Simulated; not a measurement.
## Collinear magnetic orders of EuN

Does EuN prefer parallel or opposed moments?

Main program and level: unnamed code; LDA with U = 3.6 eV on Eu f; plane-wave spin-polarised DFT, collinear, default PAW files, self-consistent single point.

## Step 1: Set-up

The structure is cubic, space group Fm-3m (No. 225). Conventional cell: a = 5.014 Å, b = 5.014 Å, c = 5.014 Å, α = 90.00°, β = 90.00°, γ = 90.00°. Nearest to Eu lie 6 N at 2.51 Å. Nearest to N lie 6 Eu at 2.51 Å. Farther neighbours and most contacts between anions are not listed.

## Step 2: Start 1: ferro +

The first start has every moment pointing the same way.

input.yaml reads:

```yaml
crystal:
  lattice:
    - [0.0, 2.507, 2.507]
    - [2.507, 0.0, 2.507]
    - [2.507, 2.507, 0.0]
  atoms:
    - { symbol: Eu, position: [0.0, 0.0, 0.0], spin: 7.0 }
    - { symbol: "N", position: [0.5, 0.5, 0.5] }
magnetization:
  spin_polarized: true
kpoints:
  mp_grid: { grid: [10, 10, 10] }
hamiltonian:
  xc: lda
  hubbard: { sites: [{ species: Eu, l: f, u_eff: 3.6 }] }
scf:
  occupations: { method: fermi_dirac, width: 0.1 }
  lower_state_search: "off"
checkpoint:
  write: ground.run
  compress: false
  write_wavefunctions: false
  write_every: 100000
```

Run with:

```
> dft run input.yaml --threads 2 --pin off --max-ram 5120MiB --backend cpu --events-out ev --progress --plain --runs-dir out
```

Numbers of over 12 decimals in the logs are rounded to 6 here.

The log of the run:

```text
Eu: projections on atomic orbitals take those of the free atom [Kr 4d10] 4f7 5s2 5p6 5d0 6s2, of charge +0.00 (hamiltonian.pseudopotentials.projection_atoms); the dataset's partial waves leave at most 1.0e-3 of an orbital's norm unspanned inside its sphere
N: projections on atomic orbitals take those of the free atom [He] 2s2 2p3, of charge +0.00 (hamiltonian.pseudopotentials.projection_atoms); the dataset's partial waves leave at most 9.3e-9 of an orbital's norm unspanned inside its sphere
Engine: dft, aarch64-unknown-linux-gnu
Pseudopotentials: kind: paw
Pseudopotential: Eu, paw, valence charge 17, recommended cutoff 420 eV (normal), Eu.paw
Pseudopotential: N, paw, valence charge 5, recommended cutoff 420 eV (normal), N.paw
Functional definition: SPW92
  exchange = slater_x
  correlation = pw_c
Crystal: 2 atoms, lattice volume = 31.513 Å³
Basis set: ecut = 420 eV, 609 PW (Γ)
Bands: 19, of which v1, the nominal top of the filled ones, is band 11 counted from 1 (10 counted from 0)
Symmetry: 48 space group operations
Space group: Fm-3m (ITA 225), of the structure as read, at distance tolerance 3.2e-5 Å
Magnetic group: BNS 225.116 (UNI 1618), of the structure as read, at distance tolerance 3.2e-5 Å
k-points: 47 of 1000
Non-local potential: Eu, projectors of the file, l = 0: 3, l = 1: 2, l = 2: 2, l = 3: 3
Non-local potential: N, projectors of the file, l = 0: 2, l = 1: 2, l = 2: 1
PAW form: soft (Blöchl's): semilocal exchange-correlation on the pseudo side does not see the compensation charge
PAW frozen core: Eu, regenerated for the run's functional, and the local potential with it (the file was generated under x = pbe(κ = 0.804, μ = 0.219515), c = pbe(β = 0.066725))
PAW frozen core: N, regenerated for the run's functional, and the local potential with it (the file was generated under x = pbe(κ = 0.804, μ = 0.219515), c = pbe(β = 0.066725))
PAW one-centre angular grid: Eu, 590 points (default); XC on 64 Gauss nodes
PAW one-centre angular grid: N, 110 points (default); XC on 64 Gauss nodes
Initial density: superposition of atomic densities (chi_scale 0.1, normalization cell)
Starting moments: Σ|m| = 7 μB on 1 of 2 sites
Initial wavefunctions: pseudopotential atomic-orbital guess
Functional: x = slater, c = lda
SCF iter   1: F=—  HF=-8940.304700 eV  |F-HF|=—  |Δ(HF+E_count)|=         —  Δρ=2.87e-1 (↑2.20e-1 ↓2.87e-1)  dr2=1.11e1  dr2_m=1.71e1  M=6.000 μB ∫|m|=6.384 μB  β_m=1.00  ethr=3.10e-3  ⟨swp⟩=5.2  Hψ=7460  notcnv=0
preconditioner: auto → Kerker (q_TF=auto, 2.570 Å⁻¹)  [metal: Δε(μ)=0.010 eV  Ē_g=13.335 eV  σ=0.100 eV  W_gap=0.02  n_scr=14 (ndim 8)  ℏωp=29.6 eV  f_vac=0.000  D(μ)=4.95/eV (n_scr^D=64)]
spin=Collinear: Kerker preconditioning applied to the charge; magnetization (m = ρ↑ − ρ↓) channel mixes plain (no charge-response kernel on spin).
SCF iter   2: F=—  HF=-8934.665673 eV  |F-HF|=—  |Δ(HF+E_count)|=    5.64e0  Δρ=1.18e-1 (↑1.18e-1 ↓4.86e-2)  dr2=1.51e0  dr2_m=1.89e0  M=6.514 μB ∫|m|=7.067 μB  β_m=1.00  ethr=3.10e-3  ⟨swp⟩=3.0  Hψ=4555  notcnv=0  defer=114
SCF iter   3: F=—  HF=-8935.386042 eV  |F-HF|=—  |Δ(HF+E_count)|=   7.20e-1  Δρ=3.03e-2 (↑3.03e-2 ↓2.59e-2)  dr2=1.13e0  dr2_m=6.55e-2  M=6.010 μB ∫|m|=6.772 μB  β_m=0.30  ethr=3.10e-3  ⟨swp⟩=3.0  Hψ=4073  notcnv=0  defer=109
SCF iter   4: F=—  HF=-8938.473767 eV  |F-HF|=—  |Δ(HF+E_count)|=    3.09e0  Δρ=2.15e-2 (↑2.15e-2 ↓1.38e-2)  dr2=2.10e-1  dr2_m=2.09e-2  M=6.160 μB ∫|m|=6.990 μB  β_m=1.00  ethr=3.10e-3  ⟨swp⟩=2.2  Hψ=3138  notcnv=0  defer=105
SCF iter   5: F=—  HF=-8940.005278 eV  |F-HF|=—  |Δ(HF+E_count)|=    1.53e0  Δρ=1.29e-2 (↑1.29e-2 ↓6.14e-3)  dr2=2.91e-2  dr2_m=2.22e-2  M=6.024 μB ∫|m|=6.933 μB  β_m=0.30  ethr=9.56e-4  ⟨swp⟩=2.8  Hψ=3911  notcnv=0  defer=98
SCF iter   6: F=—  HF=-8940.501417 eV  |F-HF|=—  |Δ(HF+E_count)|=   4.96e-1  Δρ=6.18e-3 (↑6.18e-3 ↓4.84e-3)  dr2=2.19e-2  dr2_m=3.88e-3  M=6.057 μB ∫|m|=7.021 μB  β_m=1.00  ethr=1.32e-4  ⟨swp⟩=2.3  Hψ=3605  notcnv=0  defer=97
SCF iter   7: F=—  HF=-8940.738577 eV  |F-HF|=—  |Δ(HF+E_count)|=   2.37e-1  Δρ=6.00e-3 (↑6.00e-3 ↓1.36e-3)  dr2=4.93e-3  dr2_m=3.64e-3  M=6.021 μB ∫|m|=6.994 μB  β_m=0.30  ethr=9.96e-5  ⟨swp⟩=2.4  Hψ=3447  notcnv=0  defer=95
SCF iter   8: F=—  HF=-8940.838107 eV  |F-HF|=—  |Δ(HF+E_count)|=   9.95e-2  Δρ=3.65e-3 (↑3.65e-3 ↓1.59e-3)  dr2=2.68e-3  dr2_m=1.58e-3  M=6.019 μB ∫|m|=7.000 μB  β_m=0.30  ethr=2.24e-5  ⟨swp⟩=2.0  Hψ=3352  notcnv=0  defer=98
SCF iter   9: F=—  HF=-8940.887612 eV  |F-HF|=—  |Δ(HF+E_count)|=   4.95e-2  Δρ=1.71e-3 (↑1.71e-3 ↓1.30e-3)  dr2=6.29e-5  dr2_m=6.45e-4  M=6.021 μB ∫|m|=7.012 μB  β_m=1.00  ethr=1.22e-5  ⟨swp⟩=2.1  Hψ=2724  notcnv=0  defer=96
SCF iter  10: F=—  HF=-8940.915058 eV  |F-HF|=—  |Δ(HF+E_count)|=   2.74e-2  Δρ=4.32e-4 (↑4.30e-4 ↓4.32e-4)  dr2=5.43e-6  dr2_m=5.18e-5  M=6.020 μB ∫|m|=7.019 μB  β_m=1.00  ethr=2.86e-7  ⟨swp⟩=3.0  Hψ=3445  notcnv=0  defer=96
SCF iter  11: F=—  HF=-8940.927047 eV  |F-HF|=—  |Δ(HF+E_count)|=   1.20e-2  Δρ=2.65e-4 (↑2.04e-4 ↓2.65e-4)  dr2=1.48e-6  dr2_m=1.51e-5  M=6.018 μB ∫|m|=7.022 μB  β_m=0.30  ethr=2.47e-8  ⟨swp⟩=3.1  Hψ=3521  notcnv=0  defer=93
Mixer restart at iter 11: flushing history
spin-set hold released at iteration 11 (settled: charge residual and site-moment steps within their bounds): the magnetisation degrees of freedom join the quasi-Newton model from the next iteration; the mixer history was flushed
SCF iter  12: F=—  HF=-8940.932732 eV  |F-HF|=—  |Δ(HF+E_count)|=   5.69e-3  Δρ=3.21e-4 (↑2.10e-4 ↓3.21e-4)  dr2=8.52e-6  dr2_m=1.80e-5  M=6.018 μB ∫|m|=7.023 μB  β_m=0.65  ethr=6.73e-9  ⟨swp⟩=3.2  Hψ=3634  notcnv=0  defer=93
SCF iter  13: F=—  HF=-8940.938653 eV  |F-HF|=—  |Δ(HF+E_count)|=   5.92e-3  Δρ=1.78e-3 (↑1.78e-3 ↓2.49e-4)  dr2=8.66e-4  dr2_m=2.57e-4  M=6.015 μB ∫|m|=7.015 μB  β_m=0.49  ethr=6.73e-9  ⟨swp⟩=3.7  Hψ=4420  notcnv=0  defer=93
SCF iter  14: F=—  HF=-8940.938558 eV  |F-HF|=—  |Δ(HF+E_count)|=   9.51e-5  Δρ=5.21e-4 (↑5.21e-4 ↓1.94e-4)  dr2=3.99e-5  dr2_m=3.47e-5  M=6.016 μB ∫|m|=7.021 μB  β_m=0.75  ethr=6.73e-9  ⟨swp⟩=3.3  Hψ=3487  notcnv=0  defer=100
SCF iter  15: F=—  HF=-8940.938574 eV  |F-HF|=—  |Δ(HF+E_count)|=   1.54e-5  Δρ=4.85e-4 (↑4.85e-4 ↓7.90e-5)  dr2=6.73e-5  dr2_m=1.92e-5  M=6.016 μB ∫|m|=7.021 μB  β_m=0.87  ethr=6.73e-9  ⟨swp⟩=2.1  Hψ=2403  notcnv=0  defer=100
SCF iter  16: F=—  HF=-8940.938569 eV  |F-HF|=—  |Δ(HF+E_count)|=   4.58e-6  Δρ=3.36e-5 (↑3.36e-5 ↓9.68e-6)  dr2=4.40e-7  dr2_m=6.45e-8  M=6.017 μB ∫|m|=7.022 μB  β_m=0.81  ethr=6.73e-9  ⟨swp⟩=2.6  Hψ=2846  notcnv=0  defer=100
SCF iter  17: F=-8940.938569 eV  HF=-8940.938569 eV  |F-HF|=2.69e-8  |Δ(HF+E_count)|=   5.19e-8  Δρ=1.43e-5 (↑1.43e-5 ↓4.28e-6)  dr2=3.79e-8  dr2_m=1.69e-8  M=6.017 μB ∫|m|=7.023 μB  ethr=4.55e-10  ⟨swp⟩=4.8  Hψ=6737  notcnv=0
SCF 1 converged in 17 iterations: F = -8940.938569 eV  dr2 = 3.79e-8
  greatest PAW one-centre occupation: 1.001 electrons in one spin orbital (limit 2), on the Eu atom at site 0 (counted from 0), in its partial waves of l = 0
SCF converged after 17 iterations
Magnetization: 6.0167 μB (14.0084 up, 7.9916 down)
Absolute magnetization: 7.0226 μB (∫|ρ↑−ρ↓|, with the PAW one-centre terms)
Spin contamination: 0.4124 ħ² per cell (⟨S²⟩ above its minimum at these occupations)
Per-site moments (μB) at R_I (Å): [(6.293040, 1.034138), (-0.492434, 1.034138)]
Free energy (F): -8940.938569 eV
Harris-Foulkes:  -8940.938569 eV  (|F-HF|=2.69e-8)
Internal energy: -8940.872789 eV  (E = F + TS)
E sigma→0 (E₀):  -8940.905679 eV
Entropy (-TS):   -0.065780 eV (-32.890 meV/atom)
Fermi energy:    12.873151 eV
--- Per-component energies (eV) ---
  E_band       = 66.957205
  E_kinetic    = 493.196814
  E_local      = -1737.604029  (includes V_loc(G=0)·N_el)
  E_nonlocal   = 502.878332
  E_hartree    = 667.624022
  E_xc         = -241.654966
  E_vxc        = -286.742105  (∫ρ·V_xc dr)
  E_hubbard    = 0.853642  (on-site DFT+U / exact-exchange correction)
  E_vhub       = -10.104128  (the Hubbard potential's part of the band-sum identity)
  E_paw        = -6294.114534  (= ΣΔE_a)
  E_vpaw       = -229.907370  (= ΣTr[D̂ρ^β])
  E_aug_tail   = 0.000088  (compensation charges beyond the density's cutoff)
  E_ewald      = -2333.267092
  E_core_change = 1.214932  (= ΣΔE_core)
  E_smearing   = -0.065780  (= −TS)
  E_closure    = -0.000000  (closes the sum)
  Σ components = -8940.938569   (vs F -8940.938569, Δ=0.00e0)
Occupation matrices written to <dir>
```

Elapsed: 3.3 s, on 2 threads of Arm Neoverse V1, shared host; peak memory 0.32 GiB; 6.1 s of CPU time.

Site moment by atom:

| atom | site moment (μB) |
| --- | --- |
| Eu1 | 6.29 |
| N2 | -0.49 |

The run ends ferromagnetic, with moments up to 6.29 μB.

## Step 3: Order 2, typed as antiferro q=(0,1/2,1/2) +−

Wavevectors q are in fractions of the reciprocal vectors of the first cell as typed.

Now an order with opposed moments, at the same cutoff and smearing.

The cell is doubled to 4 atoms to hold this order.

input.yaml, the sections that differ from step 2:

```yaml
crystal:
  lattice:
    - [0.0, 2.507, 2.507]
    - [5.014, 0.0, 5.014]
    - [5.014, 2.507, 2.507]
  atoms:
    - { symbol: Eu, position: [0.0, 0.0, 0.0], spin: 7.0 }
    - { symbol: Eu, position: [0.0, 0.5, 0.0], spin: -7.0 }
    - { symbol: "N", position: [0.5, 0.0, 0.5] }
    - { symbol: "N", position: [0.5, 0.5, 0.5] }
kpoints:
  mp_grid: { grid: [10, 5, 10] }
# magnetization, hamiltonian, scf, checkpoint: as in step 2
```

The log of the run:

```text
basis.fft_grid_basis auto: the FFT boxes are laid along the combinations [[1, 0, 0], [0, 1, -1], [-1, 0, 1]] of the cell's own vectors, 3.545, 3.545 and 5.014 Å long. The dense box has 24×24×36 points. Along the cell's own vectors, as sized, it would have 24×48×45, 2.50 times as many. basis.fft_grid_basis: typed keeps the cell's own vectors: state it where this run's energies or levels are differenced outside the engine with another run's, or held beside a run that keeps those vectors.
[...]
Crystal: 4 atoms, lattice volume = 63.026 Å³
Basis set: ecut = 420 eV, 1245 PW (Γ), FFT grids on a1, a2−a3, −a1+a3
Bands: 35, of which v1, the nominal top of the filled ones, is band 22 counted from 1 (21 counted from 0)
Symmetry: 16 space group operations
[...]
k-points: 63 of 500
[...]
Starting moments: Σ|m| = 14 μB on 2 of 4 sites
Starting magnetic order: antiferromagnet; a translation exchanges its spin sublattices: spin-degenerate at every k-point
[...]
SCF iter   1: F=—  HF=-17880.922217 eV  |F-HF|=—  |Δ(HF+E_count)|=         —  Δρ=2.57e-1 (↑2.57e-1 ↓2.57e-1)  dr2=2.17e1  dr2_m=3.48e1  M=0.000 μB ∫|m|=12.345 μB  β_m=1.00  ethr=3.10e-3  ⟨swp⟩=5.0  Hψ=7896  notcnv=0  defer=50
[...]
SCF iter  11: F=—  HF=-17881.683255 eV  |F-HF|=—  |Δ(HF+E_count)|=   2.39e-2  Δρ=7.33e-4 (↑7.33e-4 ↓7.33e-4)  dr2=6.25e-5  dr2_m=2.62e-4  M=0.000 μB ∫|m|=13.311 μB  β_m=0.30  ethr=1.31e-7  ⟨swp⟩=3.6  Hψ=4419  notcnv=0  defer=380
[...]
spin-set hold released at iteration 11 (site moments contracting): the magnetisation degrees of freedom join the quasi-Newton model from the next iteration; the mixer history was flushed
SCF iter  12: F=—  HF=-17881.695678 eV  |F-HF|=—  |Δ(HF+E_count)|=   1.24e-2  Δρ=1.07e-3 (↑1.07e-3 ↓1.07e-3)  dr2=3.06e-4  dr2_m=4.95e-4  M=0.000 μB ∫|m|=13.306 μB  β_m=0.65  ethr=1.31e-7  ⟨swp⟩=2.0  Hψ=3319  notcnv=0  defer=380
[...]
SCF iter  73: F=—  HF=-17881.698092 eV  |F-HF|=—  |Δ(HF+E_count)|=   1.79e-4  Δρ=1.81e-4 (↑1.81e-4 ↓1.81e-4)  dr2=3.81e-5  dr2_m=9.03e-6  M=0.000 μB ∫|m|=13.308 μB  ethr=6.08e-8  ⟨swp⟩=2.0  Hψ=6613  notcnv=0
[...]
iteration 73: the SCF's residuals had fallen too slowly under its mixing. It goes on by minimising its free energy, and can end on another state than longer mixing would; under `scf.algorithm: density_mixing` no SCF does so, but by `scf.convergence.dm_fallback`
SCF iter  74: F=—  HF=-17881.698103 eV  |F-HF|=—  |Δ(HF+E_count)|=   1.08e-5  Δρ=3.35e-5 (↑3.35e-5 ↓3.35e-5)  dr2=1.02e-6  dr2_m=3.39e-7  M=0.000 μB ∫|m|=13.311 μB  ethr=6.08e-8  ⟨swp⟩=7.5  Hψ=16712  notcnv=0
[...]
SCF iter  79: F=-17881.802418 eV  HF=-17881.802418 eV  |F-HF|=2.28e-8  |Δ(HF+E_count)|=  1.27e-10  Δρ=5.41e-6 (↑5.41e-6 ↓5.41e-6)  dr2=3.33e-8  dr2_m=5.15e-9  M=0.000 μB ∫|m|=13.038 μB  ethr=7.50e-11  ⟨swp⟩=2.3  Hψ=7876  notcnv=0
the search or the solves at the SCF's close seem to have found levels that the self-consistency loop had missed (the run counts 2). By its estimate they hold under 1e-12 electrons; where the run keeps them, the occupations were computed again with them
SCF 1 converged in 79 iterations: F = -17881.802418 eV  dr2 = 3.33e-8
[...]
SCF converged after 79 iterations
Magnetization: 0.0000 μB (22.0000 up, 22.0000 down)
Absolute magnetization: 13.0379 μB (∫|ρ↑−ρ↓|, with the PAW one-centre terms)
[...]
Per-site moments (μB) at R_I (Å): [(6.190147, 1.034138), (-6.190147, 1.034138), (0.133799, 1.034138), (-0.133799, 1.034138)]
Free energy (F): -17881.802418 eV
[...]
Internal energy: -17881.650451 eV  (E = F + TS)
E sigma→0 (E₀):  -17881.726434 eV
Entropy (-TS):   -0.151967 eV (-37.992 meV/atom)
Fermi energy:    13.035691 eV
[...]
--- Band table (eV; the first three rows and the last of 126) ---
  k-point 0 ↑: bands = [... 18 lower, 13.1385, 13.1385, 13.7256, 13.9460, 13.9526, 13.9526, 16.7433, 16.7433, ... 9 higher]
  k-point 1 ↑: bands = [... 18 lower, 12.7085, 12.9134, 13.3037, 13.6420, 13.6940, 14.4689, 16.7878, 16.9806, ... 9 higher]
  k-point 2 ↑: bands = [... 18 lower, 12.1705, 12.3782, 12.5654, 12.9856, 13.3048, 15.5275, 16.9466, 17.6050, ... 9 higher]
  k-point 62 ↓: bands = [... 18 lower, 12.4318, 12.4318, 12.4495, 12.4495, 13.0335, 16.2915, 16.2915, 18.3881, ... 9 higher]
Occupation matrices written to <dir>
```

Wall time 53 s (2 threads); peak memory 0.7 GiB.

Site moment by atom:

| atom | site moment (μB) |
| --- | --- |
| Eu1 | 6.19 |
| Eu2 | -6.19 |
| N3 | 0.13 |
| N4 | -0.13 |

The run ends antiferromagnetic, with moments up to 6.19 μB, 18.7 meV an atom above the first run in free energy.

## Step 4: Start 3: antiferro q=(0,0,1/2) +−

The density is converged from the given moments; the state reached depends on that start.

This order needs a doubled cell of 4 atoms.

This run holds the same structure in another cell (b 7.091 → 3.545 Å, c 6.141 → 7.091 Å, α 30.0 → 60.0°, β 54.7 → 60.0°).

input.yaml, the sections that differ from step 3:

```yaml
crystal:
  lattice:
    - [0.0, 2.507, 2.507]
    - [2.507, 0.0, 2.507]
    - [5.014, 5.014, 0.0]
  atoms:
    - { symbol: Eu, position: [0.0, 0.0, 0.0], spin: 7.0 }
    - { symbol: Eu, position: [0.0, 0.0, 0.5], spin: -7.0 }
    - { symbol: "N", position: [0.5, 0.5, 0.25] }
    - { symbol: "N", position: [0.5, 0.5, 0.75] }
kpoints:
  mp_grid: { grid: [10, 10, 5] }
# magnetization, hamiltonian, scf, checkpoint: as in step 3
```

The log of the run:

```text
[...]
Crystal: 4 atoms, lattice volume = 63.026 Å³
Basis set: ecut = 420 eV, 1219 PW (Γ)
Bands: 35, of which v1, the nominal top of the filled ones, is band 22 counted from 1 (21 counted from 0)
Symmetry: 12 space group operations
[...]
k-points: 58 of 500
[...]
Starting moments: Σ|m| = 14 μB on 2 of 4 sites
[...]
Per-site moments (μB) at R_I (Å): [(6.299663, 1.034138), (-6.299663, 1.034138), (-1.0700863382450874e-16, 1.034138), (7.152693841143247e-17, 1.034138)]
Free energy (F): -17881.754639 eV
[...]
Internal energy: -17881.582567 eV  (E = F + TS)
E sigma→0 (E₀):  -17881.668603 eV
Entropy (-TS):   -0.172072 eV (-43.018 meV/atom)
Fermi energy:    12.976209 eV
[...]
Occupation matrices written to <dir>
[key lines of the parts left out:]
SCF converged after 24 iterations
Magnetization: 0.0000 μB (22.0000 up, 22.0000 down)
```

It took 9.3 s on 2 threads; peak memory 0.5 GiB.

Site moment by atom:

| atom | site moment (μB) |
| --- | --- |
| Eu1 | 6.30 |
| Eu2 | -6.30 |
| N3 | 0.00 |
| N4 | 0.00 |

The run ends antiferromagnetic, with moments up to 6.30 μB, 30.6 meV an atom above the first run in free energy.

## Step 5: The states side by side

Lowest of the starts tried; no proof of the ground state. Ranking, by row:

| typed order | final state | order kept | energy over the lowest (meV an atom) | energy (meV a magnetic atom) | largest moment (μB) | net moment (μB a cell) | atoms |
| --- | --- | --- | --- | --- | --- | --- | --- |
| ferro + | ferromagnetic | yes | 0 | 0 | 6.293 | 6.017 | 2 |
| antiferro q=(0,1/2,1/2) +- | antiferromagnetic | yes | 18.68 | 37.36 | 6.19 | 0 | 4 |
| antiferro q=(0,0,1/2) +- | antiferromagnetic | yes | 30.62 | 61.25 | 6.3 | 0 | 4 |

## Step 6: Against a Heisenberg model

Couplings from a run on the lowest state (constrained moments), the nearest shells, then any above a tenth of the largest J:

| pair | distance (Å) | mean J (meV) | range within the shell (meV) |
| --- | --- | --- | --- |
| Eu–Eu | 3.55 | 6.77 | 0 |
| Eu–Eu | 5.01 | 1.15 | 0 |
| Eu–Eu | 6.14 | 0.171 | 0 |
| Eu–Eu | 7.09 | -0.234 | 0 |
| Eu–Eu | 7.93 | -0.535 | 0 |
| Eu–Eu | 8.68 | 0.0109 | 0 |
| Eu–Eu | 9.38 | -0.00513 | 0 |
| Eu–Eu | 10.03 | -0.690 | 0 |

With E = −Σ J e·e over ordered pairs, summed pair by pair out to 11.21 Å, the orders cost (meV a magnetic atom):

| typed order | self-consistent | from the couplings |
| --- | --- | --- |
| ferro + | 0.0 | 0.0 |
| antiferro q=(0,1/2,1/2) +- | 37.4 | 93.5 |
| antiferro q=(0,0,1/2) +- | 61.2 | 80.6 |

## Step 7: Results

```json
{"lowest state found": "ferromagnetic (typed ferro +)", "largest site moment in that state": "6.29 μB", "net moment a cell in that state": "6.02 μB", "next state": "antiferromagnetic, 37.4 meV a magnetic atom higher"}
```

What this shows: Of the runs that finished, the ferromagnetic state from the start «ferro +» lies lowest, with moments up to 6.29 μB, 37 meV a magnetic atom below the next, an antiferromagnetic state. The moments on Eu change by no more than 2 % between the orders, so they keep their size. A coupling run on the lowest state with moments reads a negative rotation (-0.47 meV a cell at q = (0.00, 0.00, 0.08) of its cell, a point of a coarse mesh), so another order, collinear or not, may lie lower; for orders in the ranking the self-consistent energies outweigh this reading. The couplings rank the orders otherwise than the self-consistent runs; why was not tested.

Caveats: Only free energies at a smearing of 0.1 eV are compared; with states at the Fermi level the differences shift at zero width. Only 3 distinct collinear end states were compared; further patterns, canted and longer-period orders are not in the ranking. The cell is a database entry; whether it is the phase that this substance takes at low temperature was not checked, so the results belong to this structure alone. The program's own search for lower states was off in the run that this rests on. Open f shells have many stationary orbital fillings and no spin–orbit coupling acts here, so the state need not be the lowest and spin-only moments miss the orbital part.

[Logs and program files are shortened in this print: banners, set-up blocks, solver, clock and traceback lines can be left out without a mark of their own.]

[Logs are printed without paths, hosts, clocks, repeated set-up lines and the standing remarks that a program may print on its own settings, such as how far it seeks lower states.]

[Hosts, paths, dates, database ids (printed as entryN), source tags and the programs' standing remarks are cut or masked in the printed files.]

[Where a cell is said to come from a database of computed structures, the database is the Materials Project.]
